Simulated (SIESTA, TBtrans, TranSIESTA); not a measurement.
# Green-function transport: point contact of two Pt(111) tips, apexes (Pt and Pt) 3.16 Å apart as built, 3 x 3 cell (relaxed at zero bias, lead layers held), part 3 of 4

The experiment to be met: the conductance histogram of clean platinum break junctions at 4.2 K has a large peak at 1.4 to 1.8 G0, from contacts of one atom (Measurement of the conductance of a hydrogen molecule (2002), arXiv cond-mat/0208407). Aim: how much does the transmission of point contact of two Pt(111) tips, apexes (Pt and Pt) 3.16 Å apart as built, 3 x 3 cell (relaxed at zero bias, lead layers held) hang on the level of theory, and what does each level cost? The current runs along the third cell vector; the first and last atoms are layers of the leads.

SIESTA 5.4.2, TBtrans 5.4.2 and TranSIESTA 5.4.2; PBE, numerical atomic orbitals (SZP), PseudoDojo norm-conserving files converted to PSML; other levels are named step by step (the session's first sound run).

So far, transmission at the Fermi level: step 5 (T(E) at 0 V, case PBE, SZP, periodic) 0.953. Also open channels of the lead: step 5 16.2.

## (7) Transmission at zero bias, case basis SZ

This step: PBE, numerical atomic orbitals (SZ), PseudoDojo norm-conserving files converted to PSML; Hamiltonian of the periodic cell between leads' self-energies (TBtrans 5.4.2).

The input, TBT.fdf:

```
TS.Voltage 0 eV
TBT.HS DEV.TSHS
%block TBT.k
  4 0 0 0.0
  0 4 0 0.0
  0 0 1 0.0
%endblock TBT.k
%block TBT.Contour.line
  from -1.02 eV to 1.02 eV
  delta 0.04 eV
  method mid-rule
%endblock TBT.Contour.line
TBT.T.Bulk true
TBT.DOS.Gf true
TBT.T.Eig 5
TBT.Elecs.Eta 0.0001 eV
%include DEV.fdf
```

On the command line:

```console
OMP_NUM_THREADS=1 mpirun -n 8 tbtrans TBT.fdf > sz.tbt0.out
```

The log of the run:

```text
[set-up: chosen lines alone; mixer, timer, moment and ruler lines and repeats of a warning are left out throughout]
                           *  WELCOME TO TBtrans  *
reinit: Reading from file TBT.fdf
reinit: System Label: DEV
tbt: Number of transport k-points = 10
tbt: Electronic temperature (reference)             =  300.0000 K
tbt: No applied bias
tbt:           >> Electrodes <<
tbt: >> Left
tbt:   Chemical shift                               =    0.000000 eV
tbt:   Electronic temperature                       =  300.000000 K
[...]
tbt:   Electronic temperature                       =  300.000000 K
tbt:   Electrode self-energy imaginary Eta          =  0.1000E-03 eV
ts:              >> TBtrans contour <<
 Left principal cell is perfect!
 Right principal cell is perfect!
Region (17): [A]-device
  [ 28 -- 44 ]
  [ 1 -- 27 ]
  [ 28 -- 31 ]
  [ 45 -- 71 ]
  [ 32 -- 44 ]
Region (2): [TRI] device region
tbt: [memory] sum of electrode and sparse: 15.857 MB
tbt: Estimated file size of DEV.TBT.nc: 1.406 MB
[...]
Currents (ensure entire Fermi function window):
Left -> Right, V [V] / I [A]:  0.00000     V /  0.00000     A
Left -> Right, V [V] / P [W]:  0.00000     V /  0.00000     W
```

Wall time 3.9 min (8 MPI ranks of Arm Neoverse N1, shared host); peak memory 0.57 GiB.

One spin. The transmission by energy, zero at the Fermi level:

```
energy (eV)  transmission
     -1.000         0.225
     -0.920         0.243
     -0.880         0.202
     -0.800         0.210
     -0.720         0.217
     -0.640         0.201
     -0.600         0.199
     -0.520         0.185
     -0.440         0.230
     -0.360         0.186
     -0.320         0.184
     -0.240         0.183
     -0.160         0.201
     -0.120         0.232
     -0.040         0.337
      0.000         0.286
      0.040         0.384
      0.120         0.233
      0.160         0.231
      0.240         0.236
      0.320         0.247
      0.360         0.240
      0.440         0.223
      0.520         0.220
      0.600         0.206
      0.640         0.205
      0.720         0.213
      0.800         0.247
      0.880         0.265
      0.920         0.269
      1.000         0.273
```

The conductance is 0.314 G0, 0.31 times that of the case PBE, SZP, periodic. That is a thermal mean; T at the Fermi level itself gives 0.286 G0, and T(E) is not smooth near it. The largest eigenchannels at the Fermi level pass 0.20, 0.054 and 0.028 (means over the transverse mesh).

## (8) The junction at zero bias, case basis DZP

This step: PBE, numerical atomic orbitals (DZP), PseudoDojo norm-conserving files converted to PSML; periodic run of the junction (SIESTA 5.4.2).

Changed here: basis DZP. A smaller basis is cheaper as a rule and a larger one more complete; the conductance shows what that is worth. The electrode was run again at this level first.

The input, DEV.fdf:

```
SystemLabel DEV
NumberOfAtoms 71
NumberOfSpecies 1
%block ChemicalSpeciesLabel
  1 78 Pt
%endblock ChemicalSpeciesLabel
LatticeConstant 1.0 Ang
%block LatticeVectors
  8.421642 0.000000 0.000000
  4.210821 7.293356 0.000000
  0.000000 0.000000 25.851598
%endblock LatticeVectors
AtomicCoordinatesFormat Ang
%block AtomicCoordinatesAndAtomicSpecies
  0.000000 0.000000 1.146040 1
  1.403607 2.431119 1.146040 1
  2.807214 4.862237 1.146040 1
  2.807214 0.000000 1.146040 1
  4.210821 2.431119 1.146040 1
  5.614428 4.862237 1.146040 1
  5.614428 0.000000 1.146040 1
  7.018035 2.431119 1.146040 1
  8.421642 4.862237 1.146040 1
  1.403607 0.810373 3.438121 1
  2.807214 3.241491 3.438121 1
  4.210821 5.672610 3.438121 1
  4.210821 0.810373 3.438121 1
  5.614428 3.241491 3.438121 1
  7.018035 5.672610 3.438121 1
  7.018035 0.810373 3.438121 1
  8.421642 3.241491 3.438121 1
  9.825249 5.672610 3.438121 1
  2.807214 1.620746 5.730201 1
  4.210821 4.051864 5.730201 1
  5.614428 6.482983 5.730201 1
  5.614428 1.620746 5.730201 1
  7.018035 4.051864 5.730201 1
  8.421642 6.482983 5.730201 1
  8.421642 1.620746 5.730201 1
  9.825249 4.051864 5.730201 1
  11.228856 6.482983 5.730201 1
  4.219120 2.435909 7.860240 1
  5.615456 4.855817 7.859848 1
  7.012989 2.435222 7.859848 1
  5.616153 3.242489 9.884841 1
  5.614396 3.241475 13.661481 1
  4.219329 2.436028 15.684122 1
  5.613161 4.851469 15.683991 1
  7.008076 2.435404 15.683989 1
  2.807214 1.620746 17.829316 1
  4.210821 4.051864 17.829316 1
  5.614428 6.482983 17.829316 1
  5.614428 1.620746 17.829316 1
  7.018035 4.051864 17.829316 1
  8.421642 6.482983 17.829316 1
  8.421642 1.620746 17.829316 1
  9.825249 4.051864 17.829316 1
  11.228856 6.482983 17.829316 1
  0.000000 0.000000 20.121396 1
  1.403607 2.431119 20.121396 1
  2.807214 4.862237 20.121396 1
  2.807214 0.000000 20.121396 1
  4.210821 2.431119 20.121396 1
  5.614428 4.862237 20.121396 1
  5.614428 0.000000 20.121396 1
  7.018035 2.431119 20.121396 1
  8.421642 4.862237 20.121396 1
  1.403607 0.810373 22.413477 1
  2.807214 3.241491 22.413477 1
  4.210821 5.672610 22.413477 1
  4.210821 0.810373 22.413477 1
  5.614428 3.241491 22.413477 1
  7.018035 5.672610 22.413477 1
  7.018035 0.810373 22.413477 1
  8.421642 3.241491 22.413477 1
  9.825249 5.672610 22.413477 1
  2.807214 1.620746 24.705557 1
  4.210821 4.051864 24.705557 1
  5.614428 6.482983 24.705557 1
  5.614428 1.620746 24.705557 1
  7.018035 4.051864 24.705557 1
  8.421642 6.482983 24.705557 1
  8.421642 1.620746 24.705557 1
  9.825249 4.051864 24.705557 1
  11.228856 6.482983 24.705557 1
%endblock AtomicCoordinatesAndAtomicSpecies
XC.Functional GGA
XC.Authors PBE
PAO.BasisSize DZP
PAO.EnergyShift 0.01 Ry
PAO.SplitNorm 0.15
Mesh.Cutoff 300 Ry
ElectronicTemperature 300 K
Spin non-polarized
MaxSCFIterations 200
SCF.MustConverge true
SCF.DM.Tolerance 0.0001
SCF.H.Tolerance 0.001 eV
SCF.Mixer.Method Pulay
SCF.Mixer.Weight 0.05
SCF.Mixer.History 10
WriteMullikenPop 1
%block kgrid.MonkhorstPack
  4 0 0 0.0
  0 4 0 0.0
  0 0 2 0.0
%endblock kgrid.MonkhorstPack
%block TS.Elecs
  Left
  Right
%endblock TS.Elecs
%block TS.Elec.Left
  HS ELEC.TSHS
  chemical-potential Left
  semi-inf-direction -A3
  electrode-position 1
  bulk false
  Eta 0.0001 eV
  Out-of-core true
  tbt.Out-of-core false
%endblock TS.Elec.Left
%block TS.Elec.Right
  HS ELEC.TSHS
  chemical-potential Right
  semi-inf-direction +A3
  electrode-position end -1
  bulk false
  Eta 0.0001 eV
  Out-of-core true
  tbt.Out-of-core false
%endblock TS.Elec.Right
%block TS.ChemPots
  Left
  Right
%endblock TS.ChemPots
%block TS.ChemPot.Left
  mu V/2
  contour.eq
    begin
      C-Left
      T-Left
    end
%endblock TS.ChemPot.Left
%block TS.Contour.C-Left
  part circle
  from -120.0 eV + V/2 to -10 kT + V/2
  points 40
  method g-legendre
%endblock TS.Contour.C-Left
%block TS.Contour.T-Left
  part tail
  from prev to inf
  points 10
  method g-fermi
%endblock TS.Contour.T-Left
%block TS.ChemPot.Right
  mu -V/2
  contour.eq
    begin
      C-Right
      T-Right
    end
%endblock TS.ChemPot.Right
%block TS.Contour.C-Right
  part circle
  from -120.0 eV - V/2 to -10 kT - V/2
  points 40
  method g-legendre
%endblock TS.Contour.C-Right
%block TS.Contour.T-Right
  part tail
  from prev to inf
  points 10
  method g-fermi
%endblock TS.Contour.T-Right
TS.Elecs.Neglect.Principal true
TS.Contours.Eq.Pole 2.5 eV
%block TS.Contours.nEq
  neq
%endblock TS.Contours.nEq
%block TS.Contour.nEq.neq
  part line
  from -|V|/2 - 5 kT to |V|/2 + 5 kT
  delta 0.02 eV
  method mid-rule
%endblock TS.Contour.nEq.neq
SaveElectrostaticPotential true
DM.UseSaveDM true
SolutionMethod diagon
TS.HS.Save true
```

On the command line:

```console
OMP_NUM_THREADS=1 mpirun -n 8 siesta DEV.fdf > dzp.scf0.out
```

The log of the run:

```text
[...]
initatomlists: Number of atoms, orbitals, and projectors:     71  1349  2272
siesta: k-grid: Number of k-points = 23
Attempting to read DM from file... Failed...
InitMesh: MESH = 80 x 80 x 270 = 1728000
[...]
iscf     Eharris(eV)        E_KS(eV)     FreeEng(eV)     dDmax    Ef(eV) dHmax(eV)
[...]
scf:   30  -252200.797889  -252200.797880  -252201.164560  0.000031 -2.922966  0.002713
   scf:   31  -252200.797909  -252200.797895  -252201.164562  0.000048 -2.923038  0.001807
   scf:   32  -252200.797846  -252200.797871  -252201.164562  0.000124 -2.923337  0.000897
   scf:   33  -252200.797896  -252200.797883  -252201.164562  0.000032 -2.923310  0.000834
[...]
SCF Convergence by DM+H criterion
max |DM_out - DM_in|         :     0.0000320047
max |H_out - H_in|      (eV) :     0.0008335770
SCF cycle converged after 33 iterations
siesta:         Total = -252200.797883
siesta:         Fermi =      -2.923310
dhscf: Vacuum level (max, mean) =    2.070455    1.746010 eV
Job completed
```

Elapsed: 42 min, on 8 MPI ranks; peak memory 2.2 GiB.

The largest force on an atom between the electrode layers is 0.99 eV/Å; atoms there that the relaxation held count too.

## (9) T(E) at 0 V, case basis DZP

This step: PBE, numerical atomic orbitals (DZP), PseudoDojo norm-conserving files converted to PSML; Hamiltonian of the periodic cell between leads' self-energies (TBtrans 5.4.2).

TBT.fdf is that of step 7.

On the command line:

```console
OMP_NUM_THREADS=1 mpirun -n 8 tbtrans TBT.fdf > dzp.tbt0.out
```

The log of the run:

```text
[set-up: chosen lines alone; mixer, timer, moment and ruler lines and repeats of a warning are left out throughout]
                           *  WELCOME TO TBtrans  *
reinit: Reading from file TBT.fdf
reinit: System Label: DEV
tbt: Number of transport k-points = 10
tbt: Electronic temperature (reference)             =  300.0000 K
tbt: No applied bias
tbt:           >> Electrodes <<
tbt: >> Left
tbt:   Chemical shift                               =    0.000000 eV
tbt:   Electronic temperature                       =  300.000000 K
[...]
tbt:   Electronic temperature                       =  300.000000 K
tbt:   Electrode self-energy imaginary Eta          =  0.1000E-03 eV
ts:              >> TBtrans contour <<
 Left principal cell is perfect!
 Right principal cell is perfect!
Region (17): [A]-device
  [ 28 -- 44 ]
  [ 1 -- 27 ]
  [ 28 -- 31 ]
  [ 45 -- 71 ]
  [ 32 -- 44 ]
Region (2): [TRI] device region
tbt: [memory] sum of electrode and sparse: 58.705 MB
tbt: Estimated file size of DEV.TBT.nc: 2.653 MB
[...]
Currents (ensure entire Fermi function window):
Left -> Right, V [V] / I [A]:  0.00000     V /  0.00000     A
Left -> Right, V [V] / P [W]:  0.00000     V /  0.00000     W
```

The job ended after 25 min (8 MPI ranks; peak memory 1.3 GiB).

One spin. The transmission by energy, zero at the Fermi level:

```
energy (eV)  transmission
     -1.000         0.197
     -0.920         0.203
     -0.880         0.201
     -0.800         0.191
     -0.720         0.300
     -0.640         0.416
     -0.600         0.468
     -0.560         0.470
     -0.520         0.386
     -0.440         0.364
     -0.360         0.385
     -0.320         0.425
     -0.240         0.587
     -0.160         0.555
     -0.120         0.612
     -0.040          1.12
      0.000          1.02
      0.040          1.23
      0.120         0.853
      0.160         0.853
      0.240         0.852
      0.320         0.756
      0.360         0.712
      0.440         0.721
      0.520         0.679
      0.600         0.681
      0.640         0.733
      0.720         0.732
      0.800         0.722
      0.880         0.717
      0.920         0.718
      1.000         0.725
```

The conductance is 1.05 G0, 4.6 % over that of the case PBE, SZP, periodic. The largest eigenchannels at the Fermi level pass 0.62, 0.23 and 0.17 (means over the transverse mesh).

## (10) Self-consistent junction, 0 V, case functional LDA

This step: LDA, numerical atomic orbitals (SZP), PseudoDojo norm-conserving files converted to PSML; periodic run of the junction (SIESTA 5.4.2).

Changed here: functional LDA. The functional moves the levels of the channel against the Fermi level. The electrode was run again at this level first.

DEV.fdf, as its differences from that of step 8:

```diff
@@ -86,5 +86,5 @@
 %endblock AtomicCoordinatesAndAtomicSpecies
-XC.Functional GGA
-XC.Authors PBE
-PAO.BasisSize DZP
+XC.Functional LDA
+XC.Authors PW92
+PAO.BasisSize SZP
 PAO.EnergyShift 0.01 Ry
```

On the command line:

```console
OMP_NUM_THREADS=1 mpirun -n 8 siesta DEV.fdf > lda.scf0.out
```

The log of the run:

```text
[...]
initatomlists: Number of atoms, orbitals, and projectors:     71   923  2272
siesta: k-grid: Number of k-points = 23
Attempting to read DM from file... Failed...
InitMesh: MESH = 80 x 80 x 270 = 1728000
[...]
iscf     Eharris(eV)        E_KS(eV)     FreeEng(eV)     dDmax    Ef(eV) dHmax(eV)
[...]
scf:   27  -252359.989672  -252359.989702  -252360.356508  0.000058 -3.272161  0.004827
   scf:   28  -252359.989677  -252359.989690  -252360.356512  0.000068 -3.272141  0.001226
   scf:   29  -252359.989668  -252359.989679  -252360.356513  0.000024 -3.272113  0.001130
   scf:   30  -252359.989672  -252359.989675  -252360.356514  0.000015 -3.272095  0.000759
[...]
SCF Convergence by DM+H criterion
max |DM_out - DM_in|         :     0.0000149638
max |H_out - H_in|      (eV) :     0.0007594085
SCF cycle converged after 30 iterations
siesta:         Total = -252359.989675
siesta:         Fermi =      -3.272095
dhscf: Vacuum level (max, mean) =    1.874636    1.516618 eV
Job completed
```

Elapsed: 15 min, on 8 MPI ranks; peak memory 1.9 GiB.

The largest force on an atom between the electrode layers is 1.2 eV/Å; atoms there that the relaxation held count too.

## (11) T(E) at 0 V, case functional LDA

This step: LDA, numerical atomic orbitals (SZP), PseudoDojo norm-conserving files converted to PSML; Hamiltonian of the periodic cell between leads' self-energies (TBtrans 5.4.2).

TBT.fdf is that of step 9.

On the command line:

```console
OMP_NUM_THREADS=1 mpirun -n 8 tbtrans TBT.fdf > lda.tbt0.out
```

The log of the run:

```text
[set-up: chosen lines alone; mixer, timer, moment and ruler lines and repeats of a warning are left out throughout]
                           *  WELCOME TO TBtrans  *
reinit: Reading from file TBT.fdf
reinit: System Label: DEV
tbt: Number of transport k-points = 10
tbt: Electronic temperature (reference)             =  300.0000 K
tbt: No applied bias
tbt:           >> Electrodes <<
tbt: >> Left
tbt:   Chemical shift                               =    0.000000 eV
tbt:   Electronic temperature                       =  300.000000 K
[...]
tbt:   Electronic temperature                       =  300.000000 K
tbt:   Electrode self-energy imaginary Eta          =  0.1000E-03 eV
ts:              >> TBtrans contour <<
 Left principal cell is perfect!
 Right principal cell is perfect!
Region (17): [A]-device
  [ 28 -- 44 ]
  [ 1 -- 27 ]
  [ 28 -- 31 ]
  [ 45 -- 71 ]
  [ 32 -- 44 ]
Region (2): [TRI] device region
tbt: [memory] sum of electrode and sparse: 31.221 MB
tbt: Estimated file size of DEV.TBT.nc: 1.822 MB
[...]
Currents (ensure entire Fermi function window):
Left -> Right, V [V] / I [A]:  0.00000     V /  0.00000     A
Left -> Right, V [V] / P [W]:  0.00000     V /  0.00000     W
```

Elapsed: 8.3 min, on 8 MPI ranks; peak memory 0.82 GiB.

One spin. Table of transmission by energy, zero at the Fermi level:

energy (eV), transmission and a bar from the least value:
```
   -1.000       0.24 #
   -0.920       0.24 #
   -0.800       0.21 
   -0.720       0.30 ##
   -0.600       0.49 ########
   -0.560       0.51 #########
   -0.520       0.42 ######
   -0.440       0.37 #####
   -0.320       0.43 ######
   -0.240       0.59 ###########
   -0.160       0.58 ###########
   -0.040       1.11 ##########################
    0.000       1.00 #######################
    0.040       1.24 ##############################
    0.160       0.85 ###################
    0.240       0.85 ###################
    0.320       0.75 ################
    0.440       0.70 ##############
    0.520       0.67 #############
    0.600       0.68 ##############
    0.720       0.72 ###############
    0.800       0.70 ##############
    0.920       0.70 ##############
    1.000       0.71 ##############
```

The conductance is 1.05 G0, 3.9 % over that of the case PBE, SZP, periodic. The largest eigenchannels at the Fermi level pass 0.65, 0.21 and 0.14 (means over the transverse mesh).

## (12) T(E) at 0 V, case transverse k mesh 1×1

This step: PBE, numerical atomic orbitals (SZP), PseudoDojo norm-conserving files converted to PSML; Hamiltonian of the periodic cell between leads' self-energies (TBtrans 5.4.2).

Changed here: transverse k mesh 1×1. Tunnelling and scattering vary across the zone, so the transverse mesh is tested.

TBT.fdf, as its differences from that of step 11:

```diff
@@ -3,4 +3,4 @@
 %block TBT.k
-  4 0 0 0.0
-  0 4 0 0.0
+  1 0 0 0.0
+  0 1 0 0.0
   0 0 1 0.0
```

On the command line:

```console
OMP_NUM_THREADS=1 mpirun -n 8 tbtrans TBT.fdf > gamma.tbt0.out
```

The log of the run:

```text
[set-up: chosen lines alone; mixer, timer, moment and ruler lines and repeats of a warning are left out throughout]
                           *  WELCOME TO TBtrans  *
reinit: Reading from file TBT.fdf
reinit: System Label: DEV
tbt: Number of transport k-points = 1
tbt: Electronic temperature (reference)             =  300.0000 K
tbt: No applied bias
tbt:           >> Electrodes <<
tbt: >> Left
tbt:   Chemical shift                               =    0.000000 eV
tbt:   Electronic temperature                       =  300.000000 K
[...]
tbt:   Electronic temperature                       =  300.000000 K
tbt:   Electrode self-energy imaginary Eta          =  0.1000E-03 eV
ts:              >> TBtrans contour <<
 Left principal cell is perfect!
 Right principal cell is perfect!
Region (17): [A]-device
  [ 28 -- 44 ]
  [ 1 -- 27 ]
  [ 28 -- 31 ]
  [ 45 -- 71 ]
  [ 32 -- 44 ]
Region (2): [TRI] device region
tbt: [memory] sum of electrode and sparse: 31.225 MB
tbt: Estimated file size of DEV.TBT.nc: 195.734 kB
[...]
Currents (ensure entire Fermi function window):
Left -> Right, V [V] / I [A]:  0.00000     V /  0.00000     A
Left -> Right, V [V] / P [W]:  0.00000     V /  0.00000     W
```

The job ended after 55 s (8 MPI ranks; peak memory 0.82 GiB).

One spin. The transmission by energy, zero at the Fermi level:

energy (eV), transmission and a bar:
```
   -1.000       0.11 
   -0.920       0.34 #####
   -0.800       0.55 ##########
   -0.720       0.48 ########
   -0.600       0.49 ########
   -0.520       0.43 #######
   -0.440       0.41 #######
   -0.320       0.48 ########
   -0.240       0.52 #########
   -0.160       0.59 ###########
   -0.040       0.78 ###############
    0.000       0.89 #################
    0.040       1.41 #############################
    0.080       1.46 ##############################
    0.160       0.79 ###############
    0.240       0.88 #################
    0.320       1.01 ####################
    0.440       0.80 ###############
    0.520       0.67 ############
    0.600       0.57 ##########
    0.720       0.48 ########
    0.800       0.44 #######
    0.920       0.40 #######
    1.000       0.39 ######
```

The conductance is 1.00 G0, within 0.5 % of that of the case PBE, SZP, periodic. That is a thermal mean; T at the Fermi level itself gives 0.893 G0. The largest eigenchannels at the Fermi level pass 0.66, 0.12 and 0.12.

[end of part 3 of 4]

[Logs are printed without paths, hosts, clocks, repeated set-up lines and the standing remarks that a program may print on its own settings, such as how far it seeks lower states.]

[Hosts, paths, dates, database ids (printed as entryN), source tags and the programs' standing remarks are cut or masked in the printed files.]

[The hand estimate by Mott's formula is printed only where it lies within 25 % of the full integral.]
